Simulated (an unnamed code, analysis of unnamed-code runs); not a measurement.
**The self-interstitial Mg_i (4-fold void) in MgB2C2 (Pnnm) at charge −1**

Aim: the structure, spin and electronic states of Mg_i (4-fold void) in MgB2C2 (Pnnm) with charge −1. The model is a cell of 60 host atoms with 1 Mg put in.

Main program and level: unnamed code; plane-wave PAW DFT, PBEsol; relaxation and single points of a defect supercell at fixed charge in a uniform background.

## Step 1: Set-up

The cell holds 61 atoms: 13 Mg, 24 B and 24 C. Its edges and angles: a = 8.528 Å, b = 8.528 Å, c = 8.298 Å, α = 90.0°, β = 90.0°, γ = 65.6°. It derives from MgB2C2 (space group Pnnm). Nearest the centre at fractional (0.250, 0.750, 0.196): Mg61 at 0.00 Å, B31 at 2.07 Å, B29 at 2.07 Å, C16 at 2.07 Å, C14 at 2.07 Å, B11 at 2.38 Å, B9 at 2.38 Å, C37 at 2.51 Å. The cell carries charge −1.

Known beforehand: the electronic dielectric constant, (10.49, 6.47, 9.36), and the static one, (15.97, 10.30, 13.23), from a response run on this crystal (DFPT, PBEsol) at that run's own cell.

The cell's shortest repeat is 8.3 Å.

The total moment is held at 1 μB.

## Step 2: Relaxation, PBEsol

Each atom starts 0.05 Å or so off its site in a random direction: a symmetric start keeps its symmetry, and would miss off-centre moves and Jahn–Teller distortions. Forces are taken at the zone centre alone. The cell holds 1 electron more than the neutral one, with a uniform background that keeps it neutral on the whole. The electron count is odd, so at least one spin is unpaired; this run locks the moment at 1 μB.

qm1_M1.relax_smeared/input.yaml reads:

```yaml
crystal:
  lattice:
    - [4.61713647, 7.17054466, 0.0]
    - [-4.61713647, 7.17054466, 0.0]
    - [0.0, 0.0, 8.29776874]
  atoms:
    - { symbol: Mg, position: [0.0, 0.5, 0.16666667] }
    - { symbol: Mg, position: [0.5, 0.0, 0.16666667] }
    - { symbol: Mg, position: [0.0, 0.0, 0.0] }
    - { symbol: Mg, position: [0.5, 0.5, 0.0] }
    - { symbol: B, position: [0.30686821, 0.42273103, 0.16666667] }
    - { symbol: B, position: [0.80686821, 0.92273103, 0.16666667] }
    - { symbol: B, position: [0.19313179, 0.07726897, 0.16666667] }
    - { symbol: B, position: [0.69313179, 0.57726897, 0.16666667] }
    - { symbol: B, position: [0.42273103, 0.80686821, 0.0] }
    - { symbol: B, position: [0.92273103, 0.30686821, 0.0] }
    - { symbol: B, position: [0.07726897, 0.69313179, 0.0] }
    - { symbol: B, position: [0.57726897, 0.19313179, 0.0] }
    - { symbol: C, position: [0.002565, 0.21825059, 0.16666667] }
    - { symbol: C, position: [0.502565, 0.71825059, 0.16666667] }
    - { symbol: C, position: [0.497435, 0.28174941, 0.16666667] }
    - { symbol: C, position: [0.997435, 0.78174941, 0.16666667] }
    - { symbol: C, position: [0.21825059, 0.502565, 0.0] }
    - { symbol: C, position: [0.71825059, 0.002565, 0.0] }
    - { symbol: C, position: [0.28174941, 0.997435, 0.0] }
    - { symbol: C, position: [0.78174941, 0.497435, 0.0] }
    - { symbol: Mg, position: [0.0, 0.5, 0.5] }
    - { symbol: Mg, position: [0.5, 0.0, 0.5] }
    - { symbol: Mg, position: [0.0, 0.0, 0.33333333] }
    - { symbol: Mg, position: [0.5, 0.5, 0.33333333] }
    - { symbol: B, position: [0.30686821, 0.42273103, 0.5] }
    - { symbol: B, position: [0.80686821, 0.92273103, 0.5] }
    - { symbol: B, position: [0.19313179, 0.07726897, 0.5] }
    - { symbol: B, position: [0.69313179, 0.57726897, 0.5] }
    - { symbol: B, position: [0.42273103, 0.80686821, 0.33333333] }
    - { symbol: B, position: [0.92273103, 0.30686821, 0.33333333] }
    - { symbol: B, position: [0.07726897, 0.69313179, 0.33333333] }
    - { symbol: B, position: [0.57726897, 0.19313179, 0.33333333] }
    - { symbol: C, position: [0.002565, 0.21825059, 0.5] }
    - { symbol: C, position: [0.502565, 0.71825059, 0.5] }
    - { symbol: C, position: [0.497435, 0.28174941, 0.5] }
    - { symbol: C, position: [0.997435, 0.78174941, 0.5] }
    - { symbol: C, position: [0.21825059, 0.502565, 0.33333333] }
    - { symbol: C, position: [0.71825059, 0.002565, 0.33333333] }
    - { symbol: C, position: [0.28174941, 0.997435, 0.33333333] }
    - { symbol: C, position: [0.78174941, 0.497435, 0.33333333] }
    - { symbol: Mg, position: [0.0, 0.5, 0.83333333] }
    - { symbol: Mg, position: [0.5, 0.0, 0.83333333] }
    - { symbol: Mg, position: [0.0, 0.0, 0.66666667] }
    - { symbol: Mg, position: [0.5, 0.5, 0.66666667] }
    - { symbol: B, position: [0.30686821, 0.42273103, 0.83333333] }
    - { symbol: B, position: [0.80686821, 0.92273103, 0.83333333] }
    - { symbol: B, position: [0.19313179, 0.07726897, 0.83333333] }
    - { symbol: B, position: [0.69313179, 0.57726897, 0.83333333] }
    - { symbol: B, position: [0.42273103, 0.80686821, 0.66666667] }
    - { symbol: B, position: [0.92273103, 0.30686821, 0.66666667] }
    - { symbol: B, position: [0.07726897, 0.69313179, 0.66666667] }
    - { symbol: B, position: [0.57726897, 0.19313179, 0.66666667] }
    - { symbol: C, position: [0.002565, 0.21825059, 0.83333333] }
    - { symbol: C, position: [0.502565, 0.71825059, 0.83333333] }
    - { symbol: C, position: [0.497435, 0.28174941, 0.83333333] }
    - { symbol: C, position: [0.997435, 0.78174941, 0.83333333] }
    - { symbol: C, position: [0.21825059, 0.502565, 0.66666667] }
    - { symbol: C, position: [0.71825059, 0.002565, 0.66666667] }
    - { symbol: C, position: [0.28174941, 0.997435, 0.66666667] }
    - { symbol: C, position: [0.78174941, 0.497435, 0.66666667] }
    - { symbol: Mg, position: [0.25, 0.75, 0.196341] }
  host:
    repeats: [1, 1, 3]
    atoms:
      - { symbol: Mg, position: [0.0, 0.5, 0.5] }
      - { symbol: Mg, position: [0.5, 0.0, 0.5] }
      # ... 18 more atoms of the perfect host
total_charge: -1
basis:
  ecutwfc: 420
  xc_grid: 2
hamiltonian:
  xc: pbesol
  pseudopotentials: { kind: paw, paw: { folder: soft_1 }, xc_functional: pbe }
kpoints:
  mp_grid: { grid: [1, 1, 1] }
magnetization:
  spin_polarized: true
  initial_magnetization: 1
  spin_locking: { lock_magnetization: hard }
scf:
  occupations: { method: fermi_dirac, width: 0.01 }
  max_iter: 60
output:
  forces: true
  charged_corrections:
    epsilon: [10.49, 6.47, 9.36]
    static_epsilon: [15.97, 10.3, 13.23]
    defect_position: [0.25, 0.75, 0.196341]
relax:
  f_tol: 0.01
  max_steps: 80
  random_displacement: { amplitude: 0.05, seed: 8479 }
checkpoint:
  write: "../qm1_M1.relax_smeared.run"
  compress: false
  write_wavefunctions: true
  write_every: 100000
```

Launch:

```sh
> dft run input.yaml --threads 4 --pin off --max-ram 7536MiB --backend cpu --events-out ev --progress --plain --runs-dir out
```

Numbers of over 12 decimals in the logs are rounded to 6 here.

The program printed:

```text
[... repeated set-up lines and file paths are left out, and long positions are rounded to six places ...]
Engine: dft, aarch64-unknown-linux-gnu
Pseudopotentials: kind: paw
Pseudopotential: Mg, paw, valence charge 10, recommended cutoff 420 eV (normal), soft_1/Mg.paw
Pseudopotential: B, paw, valence charge 3, recommended cutoff 420 eV (normal), soft_1/B.paw
Pseudopotential: C, paw, valence charge 4, recommended cutoff 420 eV (normal), soft_1/C.paw
Functional definition: PBEsol
  exchange = pbesol_x
  correlation = pbesol_c
Crystal: 61 atoms, lattice volume = 549.435 Å³
Basis set: ecut = 420 eV, 10723 PW (Γ), exchange–correlation on 120×120×120 points (8 copies of the dense FFT grid, shifted against one another)
Bands: 211, of which v1, the nominal top of the filled ones, is band 150 counted from 1 (149 counted from 0)
Symmetry: 1 space group operations
k-points: 1
Non-local potential: Mg, projectors of the file, l = 0: 3, l = 1: 2, l = 2: 1
Non-local potential: B, projectors of the file, l = 0: 2, l = 1: 2, l = 2: 1
Non-local potential: C, projectors of the file, l = 0: 2, l = 1: 2, l = 2: 1
PAW form: soft (Blöchl's): semilocal exchange-correlation on the pseudo side does not see the compensation charge
PAW frozen core: Mg, regenerated for the run's functional, and the local potential with it (the file was generated under x = pbe(κ = 0.804, μ = 0.219515), c = pbe(β = 0.066725))
PAW frozen core: B, regenerated for the run's functional, and the local potential with it (the file was generated under x = pbe(κ = 0.804, μ = 0.219515), c = pbe(β = 0.066725))
PAW frozen core: C, regenerated for the run's functional, and the local potential with it (the file was generated under x = pbe(κ = 0.804, μ = 0.219515), c = pbe(β = 0.066725))
PAW one-centre angular grid: Mg, 110 points (default); XC on 64 Gauss nodes
PAW one-centre angular grid: B, 110 points (default); XC on 64 Gauss nodes
PAW one-centre angular grid: C, 110 points (default); XC on 64 Gauss nodes
Initial density: superposition of atomic densities (chi_scale 0.1, normalization cell, long waves kept (reshape's long-wave potential 0.19 eV rms))
Starting moments: Σ|m| = 1 μB on 61 of 61 sites
Initial wavefunctions: pseudopotential atomic-orbital guess
Functional: x = pbesol(κ = 0.804, μ = 0.123457), c = pbesol(β = 0.046)
SCF iter   1: F=—  HF=-34462.269094 eV  |F-HF|=—  |Δ(HF+E_count)|=         —  Δρ=5.26e-2 (↑5.13e-2 ↓5.26e-2)  dr2=7.65e1  dr2_m=2.44e-2  M=1.000 μB ∫|m|=1.005 μB  β_m=0.30  ethr=3.10e-3  ⟨swp⟩=7.0  Hψ=1956  notcnv=0  defer=6
preconditioner: auto → Resta (q_TF=auto, 2.465 Å⁻¹)  ε∞=3.9  [insulator: Δε(μ)=0.363 eV  Ē_g=13.068 eV  σ=0.010 eV  W_gap=1.00  n_scr=148 (ndim 8)  ℏωp=22.1 eV  f_vac=0.000  D(μ)=0.00/eV (n_scr^D=0)  ε∞_Penn≈3.9]
spin=Collinear: Resta preconditioning applied to the charge; magnetization (m = ρ↑ − ρ↓) channel mixes plain (no charge-response kernel on spin).
SCF iter   2: F=—  HF=-34447.317001 eV  |F-HF|=—  |Δ(HF+E_count)|=    1.50e1  Δρ=3.43e-2 (↑3.35e-2 ↓3.43e-2)  dr2=3.22e1  dr2_m=1.24e-2  M=1.000 μB ∫|m|=1.017 μB  β_m=0.56  ethr=3.10e-3  ⟨swp⟩=2.0  Hψ=676  notcnv=0  defer=112
SCF iter   3: F=—  HF=-34436.221208 eV  |F-HF|=—  |Δ(HF+E_count)|=    1.11e1  Δρ=6.25e-3 (↑6.11e-3 ↓6.25e-3)  dr2=1.01e0  dr2_m=2.83e-3  M=1.000 μB ∫|m|=1.090 μB  β_m=0.65  ethr=3.10e-3  ⟨swp⟩=4.0  Hψ=529  notcnv=0  defer=112
SCF iter   4: F=—  HF=-34435.963632 eV  |F-HF|=—  |Δ(HF+E_count)|=   2.58e-1  Δρ=1.63e-3 (↑1.63e-3 ↓1.59e-3)  dr2=6.85e-2  dr2_m=2.88e-4  M=1.000 μB ∫|m|=1.134 μB  β_m=0.76  ethr=3.37e-4  ⟨swp⟩=2.0  Hψ=676  notcnv=0  defer=112
SCF iter   5: F=—  HF=-34435.967050 eV  |F-HF|=—  |Δ(HF+E_count)|=   3.42e-3  Δρ=6.37e-4 (↑5.99e-4 ↓6.37e-4)  dr2=1.61e-2  dr2_m=1.21e-4  M=1.000 μB ∫|m|=1.148 μB  β_m=0.82  ethr=2.29e-5  ⟨swp⟩=3.0  Hψ=470  notcnv=0  defer=112
SCF iter   6: F=—  HF=-34435.968551 eV  |F-HF|=—  |Δ(HF+E_count)|=   1.50e-3  Δρ=1.75e-4 (↑1.70e-4 ↓1.75e-4)  dr2=1.06e-3  dr2_m=5.43e-6  M=1.000 μB ∫|m|=1.159 μB  β_m=0.86  ethr=5.40e-6  ⟨swp⟩=3.0  Hψ=470  notcnv=0  defer=112
SCF iter   7: F=—  HF=-34435.968942 eV  |F-HF|=—  |Δ(HF+E_count)|=   3.90e-4  Δρ=7.38e-5 (↑6.90e-5 ↓7.38e-5)  dr2=2.18e-4  dr2_m=9.91e-7  M=1.000 μB ∫|m|=1.161 μB  β_m=0.89  ethr=3.54e-7  ⟨swp⟩=2.0  Hψ=603  notcnv=0  defer=112
SCF iter   8: F=—  HF=-34435.968972 eV  |F-HF|=—  |Δ(HF+E_count)|=   3.02e-5  Δρ=2.24e-5 (↑2.24e-5 ↓2.19e-5)  dr2=2.38e-5  dr2_m=6.66e-8  M=1.000 μB ∫|m|=1.162 μB  β_m=0.86  ethr=7.31e-8  ⟨swp⟩=2.0  Hψ=463  notcnv=0  defer=112
SCF iter   9: F=—  HF=-34435.968970 eV  |F-HF|=—  |Δ(HF+E_count)|=   1.43e-6  Δρ=7.09e-6 (↑7.04e-6 ↓7.09e-6)  dr2=1.52e-6  dr2_m=1.02e-8  M=1.000 μB ∫|m|=1.162 μB  β_m=0.83  ethr=8.36e-10  ⟨swp⟩=3.0  Hψ=1233  notcnv=0
SCF iter  10: F=-34435.968970 eV  HF=-34435.968970 eV  |F-HF|=4.41e-9  |Δ(HF+E_count)|=   3.04e-8  Δρ=1.92e-6 (↑1.92e-6 ↓1.85e-6)  dr2=8.53e-8  dr2_m=1.95e-9  M=1.000 μB ∫|m|=1.162 μB  ethr=5.07e-10  ⟨swp⟩=3.0  Hψ=908  notcnv=0
SCF 1 converged in 10 iterations: F = -34435.968970 eV  dr2 = 8.53e-8
  greatest PAW one-centre occupation: 1.000 electrons in one spin orbital (limit 2), on the Mg atom at site 60 (counted from 0), in its partial waves of l = 1
relax step   1: F+E_penalty+E_count = -34435.96897028 eV  Δ(F+E_penalty+E_count) = +0.000e0 eV  max|allowed force component| = 3.236e0 eV/Å  Δτ_max = 0.0000 Å  (10 SCF iters, dr2 threshold 2.50e-6 eV, accepted)
[... the SCF cycles and remarks between the steps are left out from here to the last step ...]
relax step   2: F+E_penalty+E_count = -34438.15109288 eV  Δ(F+E_penalty+E_count) = -2.182e0 eV  max|allowed force component| = 1.562e0 eV/Å  Δτ_max = 0.1209 Å  (6 SCF iters, dr2 threshold 1.00e-4 eV, accepted)
relax step   3: F+E_penalty+E_count = -34438.84533059 eV  Δ(F+E_penalty+E_count) = -6.942e-1 eV  max|allowed force component| = 4.147e-1 eV/Å  Δτ_max = 0.2000 Å  (6 SCF iters, dr2 threshold 1.00e-4 eV, accepted)
relax step   4: F+E_penalty+E_count = -34439.01385639 eV  Δ(F+E_penalty+E_count) = -1.685e-1 eV  max|allowed force component| = 1.118e-1 eV/Å  Δτ_max = 0.0970 Å  (6 SCF iters, dr2 threshold 1.21e-5 eV, accepted)
relax step   5: F+E_penalty+E_count = -34439.02143533 eV  Δ(F+E_penalty+E_count) = -7.579e-3 eV  max|allowed force component| = 7.412e-2 eV/Å  Δτ_max = 0.0229 Å  (7 SCF iters, dr2 threshold 8.82e-7 eV, accepted)
relax step   6: F+E_penalty+E_count = -34439.02418623 eV  Δ(F+E_penalty+E_count) = -2.751e-3 eV  max|allowed force component| = 2.503e-2 eV/Å  Δτ_max = 0.0101 Å  (7 SCF iters, dr2 threshold 3.99e-7 eV, accepted)
SCF iter   1: F=—  HF=-34439.024436 eV  |F-HF|=—  |Δ(HF+E_count)|=         —  Δρ=1.59e-4 (↑1.30e-4 ↓1.59e-4)  dr2=4.50e-4  dr2_m=8.27e-6  M=1.000 μB ∫|m|=1.174 μB  β_m=0.30  ethr=1.36e-6  ⟨swp⟩=5.0  Hψ=902  notcnv=0  defer=106
SCF iter   2: F=—  HF=-34439.024365 eV  |F-HF|=—  |Δ(HF+E_count)|=   7.11e-5  Δρ=1.08e-4 (↑9.04e-5 ↓1.08e-4)  dr2=1.82e-4  dr2_m=3.76e-6  M=1.000 μB ∫|m|=1.174 μB  β_m=0.58  ethr=1.51e-7  ⟨swp⟩=1.0  Hψ=486  notcnv=0  defer=106
SCF iter   3: F=—  HF=-34439.024330 eV  |F-HF|=—  |Δ(HF+E_count)|=   3.48e-5  Δρ=1.90e-5 (↑1.47e-5 ↓1.90e-5)  dr2=4.48e-6  dr2_m=2.81e-7  M=1.000 μB ∫|m|=1.174 μB  β_m=0.64  ethr=6.08e-8  ⟨swp⟩=2.0  Hψ=489  notcnv=0  defer=106
SCF iter   4: F=—  HF=-34439.024514 eV  |F-HF|=—  |Δ(HF+E_count)|=   1.84e-4  Δρ=5.98e-6 (↑4.62e-6 ↓5.98e-6)  dr2=4.22e-7  dr2_m=5.05e-8  M=1.000 μB ∫|m|=1.174 μB  β_m=0.80  ethr=1.50e-9  ⟨swp⟩=2.0  Hψ=510  notcnv=0  defer=106
SCF iter   5: F=—  HF=-34439.024514 eV  |F-HF|=—  |Δ(HF+E_count)|=   1.58e-7  Δρ=2.18e-6 (↑1.45e-6 ↓2.18e-6)  dr2=1.01e-7  dr2_m=7.65e-9  M=1.000 μB ∫|m|=1.174 μB  β_m=0.87  ethr=3.34e-11  ⟨swp⟩=4.0  Hψ=1269  notcnv=0
iter 6 did not close the SCF: its close was put off for a magnetic moment that had not settled (scf_convergence_deferred on its scf_iter line)
SCF iter   6: F=-34439.024514 eV  HF=-34439.024514 eV  |F-HF|=2.85e-9  |Δ(HF+E_count)|=   1.45e-8  Δρ=7.10e-7 (↑4.33e-7 ↓7.10e-7)  dr2=8.70e-9  dr2_m=6.45e-10  M=1.000 μB ∫|m|=1.174 μB  β_m=0.94  ethr=3.34e-11  ⟨swp⟩=3.0  Hψ=970  notcnv=0
SCF iter   7: F=-34439.024514 eV  HF=-34439.024514 eV  |F-HF|=6.40e-10  |Δ(HF+E_count)|=   1.33e-9  Δρ=1.87e-7 (↑1.87e-7 ↓1.81e-7)  dr2=9.50e-10  dr2_m=1.40e-11  M=1.000 μB ∫|m|=1.174 μB  ethr=2.91e-12  ⟨swp⟩=1.5  Hψ=957  notcnv=0
SCF 7 converged in 7 iterations: F = -34439.024514 eV  dr2 = 9.50e-10
relax step   7: F+E_penalty+E_count = -34439.02451409 eV  Δ(F+E_penalty+E_count) = -3.279e-4 eV  max|allowed force component| = 2.970e-3 eV/Å  Δτ_max = 0.0030 Å  (7 SCF iters, accepted)
NSCF: frozen V_eff on 1 k-points
the band table was solved once a step of the walk had ended and its energy, with any forces and stress, was formed, with the checks that follow a solve (1867 applications of the Hamiltonian). They found nothing against the state; [...]
SCF converged after 7 iterations
Stability checked in part: among states of this total moment the steps that led to this state did not find it unstable. No probe was made; neither looks for a lower state of another moment (fixed_total_moment; see scf.lower_state_search)
Magnetization: 1.0000 μB (150.0000 up, 149.0000 down)
Absolute magnetization: 1.1754 μB (∫|ρ↑−ρ↓|, with the PAW one-centre terms)
Spin contamination: 0.0021 ħ² per cell (⟨S²⟩ above its minimum at these occupations)
Per-site moments (μB) at R_I (Å): [(0.00357126, 0.959474), (0.00357117, 0.959473), (0.000960641, 0.931745), [... 58 left out ...]
Free energy (F): -34439.024514 eV
Harris-Foulkes:  -34439.024514 eV  (|F-HF|=6.40e-10)
Internal energy: -34439.024430 eV  (E = F + TS)
E sigma→0 (E₀):  -34439.024472 eV
Entropy (-TS):   -0.000084 eV (-0.001 meV/atom)
Fermi energy:    9.545657 (↑ 9.769532, ↓ 9.545516) eV
--- Per-component energies (eV) ---
  E_band       = -3880.820545
  E_kinetic    = 4259.224748
  E_local      = -24727.785522  (includes V_loc(G=0)·N_el)
  E_nonlocal   = 3289.593886
  E_hartree    = 8438.112081
  E_xc         = -2279.017518
  E_vxc        = -2798.557353  (∫ρ·V_xc dr)
  E_paw        = -7864.837869  (= ΣΔE_a)
  E_vpaw       = -779.519169  (= ΣTr[D̂ρ^β])
  E_aug_tail   = -0.001234  (compensation charges beyond the density's cutoff)
  E_ewald      = -15555.937686
  E_core_change = 1.624684  (= ΣΔE_core)
  E_smearing   = -0.000084  (= −TS)
  E_closure    = -0.000000  (closes the sum)
  E_deformation_potential = -17.023844  (in the stress; not in F)
  Σ components = -34439.024514   (vs F -34439.024514, Δ=0.00e0)
--- Forces (eV/Å), atoms counted from 1 ---
  atom   1  Mg    -0.00078637    -0.00017771    -0.00095614
  atom   2  Mg     0.00090340     0.00066515    -0.00118017
  [... 6 atoms left out ...]
  atom   9  B      0.00146069    -0.00215592     0.00225311
  [... 1 atom left out ...]
  atom  11  B     -0.00119776     0.00232016     0.00224862
  [... 2 atoms left out ...]
  atom  14  C     -0.00179908    -0.00023925    -0.00191918
  [... 1 atom left out ...]
  atom  16  C      0.00074504    -0.00096465    -0.00150532
  [... 7 atoms left out ...]
  atom  24  Mg     0.00095122     0.00016289     0.00007575
  [... 4 atoms left out ...]
  atom  29  B      0.00168100     0.00090001    -0.00090811
  [... 1 atom left out ...]
  atom  31  B     -0.00137183    -0.00072042    -0.00080321
  [... 5 atoms left out ...]
  atom  37  C     -0.00151352     0.00097614     0.00044943
  [... 1 atom left out ...]
  atom  39  C      0.00181469    -0.00003664     0.00032744
  [... 21 atoms left out ...]
  atom  61  Mg     0.00025482     0.00081590    -0.00068774
  max |Σ_I F_I| component: 1.40e-5 eV/Å
--- Charged-cell corrections in eV (Makov–Payne, q = -1.000 e, ε = [15.970, 10.300, 13.230]) ---
  F (periodic)     = -34439.024514  (uncorrected; the corrections below are reported, never added to it)
  E_corr1          = +0.193788  (monopole, q²α_M/2ε̄L, of the cell on which ε is isotropic)
  F Makov-Payne    = -34438.830726  (F + E_corr1; no measured alignment; for a localised charge, not one spread in a band: unchecked)
  no potential alignment in this run, which stands beside a crystal: run the host's input off dft write-host-input, and read the two finished runs by dft place-levels (neither reads a slab, a wire or a sheet, whose cell leaves a vacuum)
--- Band table (eV) ---
  k-point 0 ↑: bands = ["-66.5543", "-66.5541", "-66.5513", "-66.5511", [... 203 left out ...] "17.3470", "17.3725", "17.4478", "17.4541"]
  k-point 0 ↓: bands = ["-66.5541", "-66.5539", "-66.5511", "-66.5509", [... 203 left out ...] "17.3767", "17.3898", "17.4750", "17.4859"]
--- Relaxed structure (7 steps of the walk, 7 accepted, 0 SCFs on fresh bases) ---
  F+E_penalty+E_count = -34439.02451409 eV   max|allowed force component| = 2.970e-3 eV/Å
  atoms:
    - { symbol: Mg, position: [0.012078, 0.488360, 0.167028] }
    - { symbol: Mg, position: [0.486827, 0.012929, 0.167031] }
    [... 6 atoms left out ...]
    - { symbol: B, position: [0.424765, 0.810975, -0.003686] }
    [... 1 atom left out ...]
    - { symbol: B, position: [0.074146, 0.690316, -0.003686] }
    [... 2 atoms left out ...]
    - { symbol: C, position: [0.506702, 0.727366, 0.167004] }
    [... 1 atom left out ...]
    - { symbol: C, position: [0.992216, 0.773927, 0.167003] }
    [... 7 atoms left out ...]
    - { symbol: Mg, position: [0.534249, 0.480998, 0.338466] }
    [... 4 atoms left out ...]
    - { symbol: B, position: [0.424697, 0.810942, 0.337667] }
    [... 1 atom left out ...]
    - { symbol: B, position: [0.074213, 0.690350, 0.337666] }
    [... 5 atoms left out ...]
    - { symbol: C, position: [0.230224, 0.501136, 0.333590] }
    [... 1 atom left out ...]
    - { symbol: C, position: [0.268684, 1.000149, 0.333587] }
    [... 21 atoms left out ...]
    - { symbol: Mg, position: [0.249457, 0.750635, 0.167000] }
```

It took 39 s on 4 threads of Arm Neoverse V1, shared host; peak memory 0.99 GiB.

Relaxation path:

```
step  energy less that of the first step (eV)  largest force component (eV/Å)
   1                                   0.0000                          3.2356
   2                                  -2.1821                          1.5620
   3                                  -2.8764                          0.4147
   4                                  -3.0449                          0.1118
   5                                  -3.0525                          0.0741
   6                                  -3.0552                          0.0250
   7                                  -3.0555                          0.0030
```

The atoms that moved most (Å, from the sites as typed, ahead of the random displacement, the mean shift of all atoms taken out):

```
atom      dx      dy      dz  length
Mg24   0.251   0.109   0.044   0.277
Mg23  -0.251  -0.109   0.044   0.277
 Mg3  -0.251  -0.109  -0.036   0.276
 Mg4   0.251   0.108  -0.036   0.276
Mg61   0.000   0.000  -0.242   0.242
  B6   0.023  -0.151   0.004   0.153
  B8  -0.023   0.151   0.004   0.153
 B26   0.036  -0.141   0.014   0.146
```

The largest force component ends at 0.0030 eV/Å, within the tolerance of 0.01 eV/Å. The energy fell by 3.06 eV, counted from the randomly displaced start.

Neighbours of Mg61 at the end:

```
atom  distance (Å)
 C16         2.119
 C14         2.119
 B31         2.267
 B29         2.267
 B11         2.268
  B9         2.268
 C37         2.599
 C39         2.599
 C17         2.599
 C19         2.599
  B5         2.622
  B7         2.622
```

(Part 1 of 3 ends here.)

[Logs are printed without paths, hosts, clocks, repeated set-up lines and the standing remarks that a program may print on its own settings, such as how far it seeks lower states.]

[Hosts, paths, dates, database ids (printed as entryN), source tags and the programs' standing remarks are cut or masked in the printed files.]

[A defect's name tells the site on which it was built; relaxed atoms can leave that site.]

[For some hosts the program warned that the k-mesh of the response run may be too coarse for force constants and the static dielectric constant; such warnings are not shown here.]
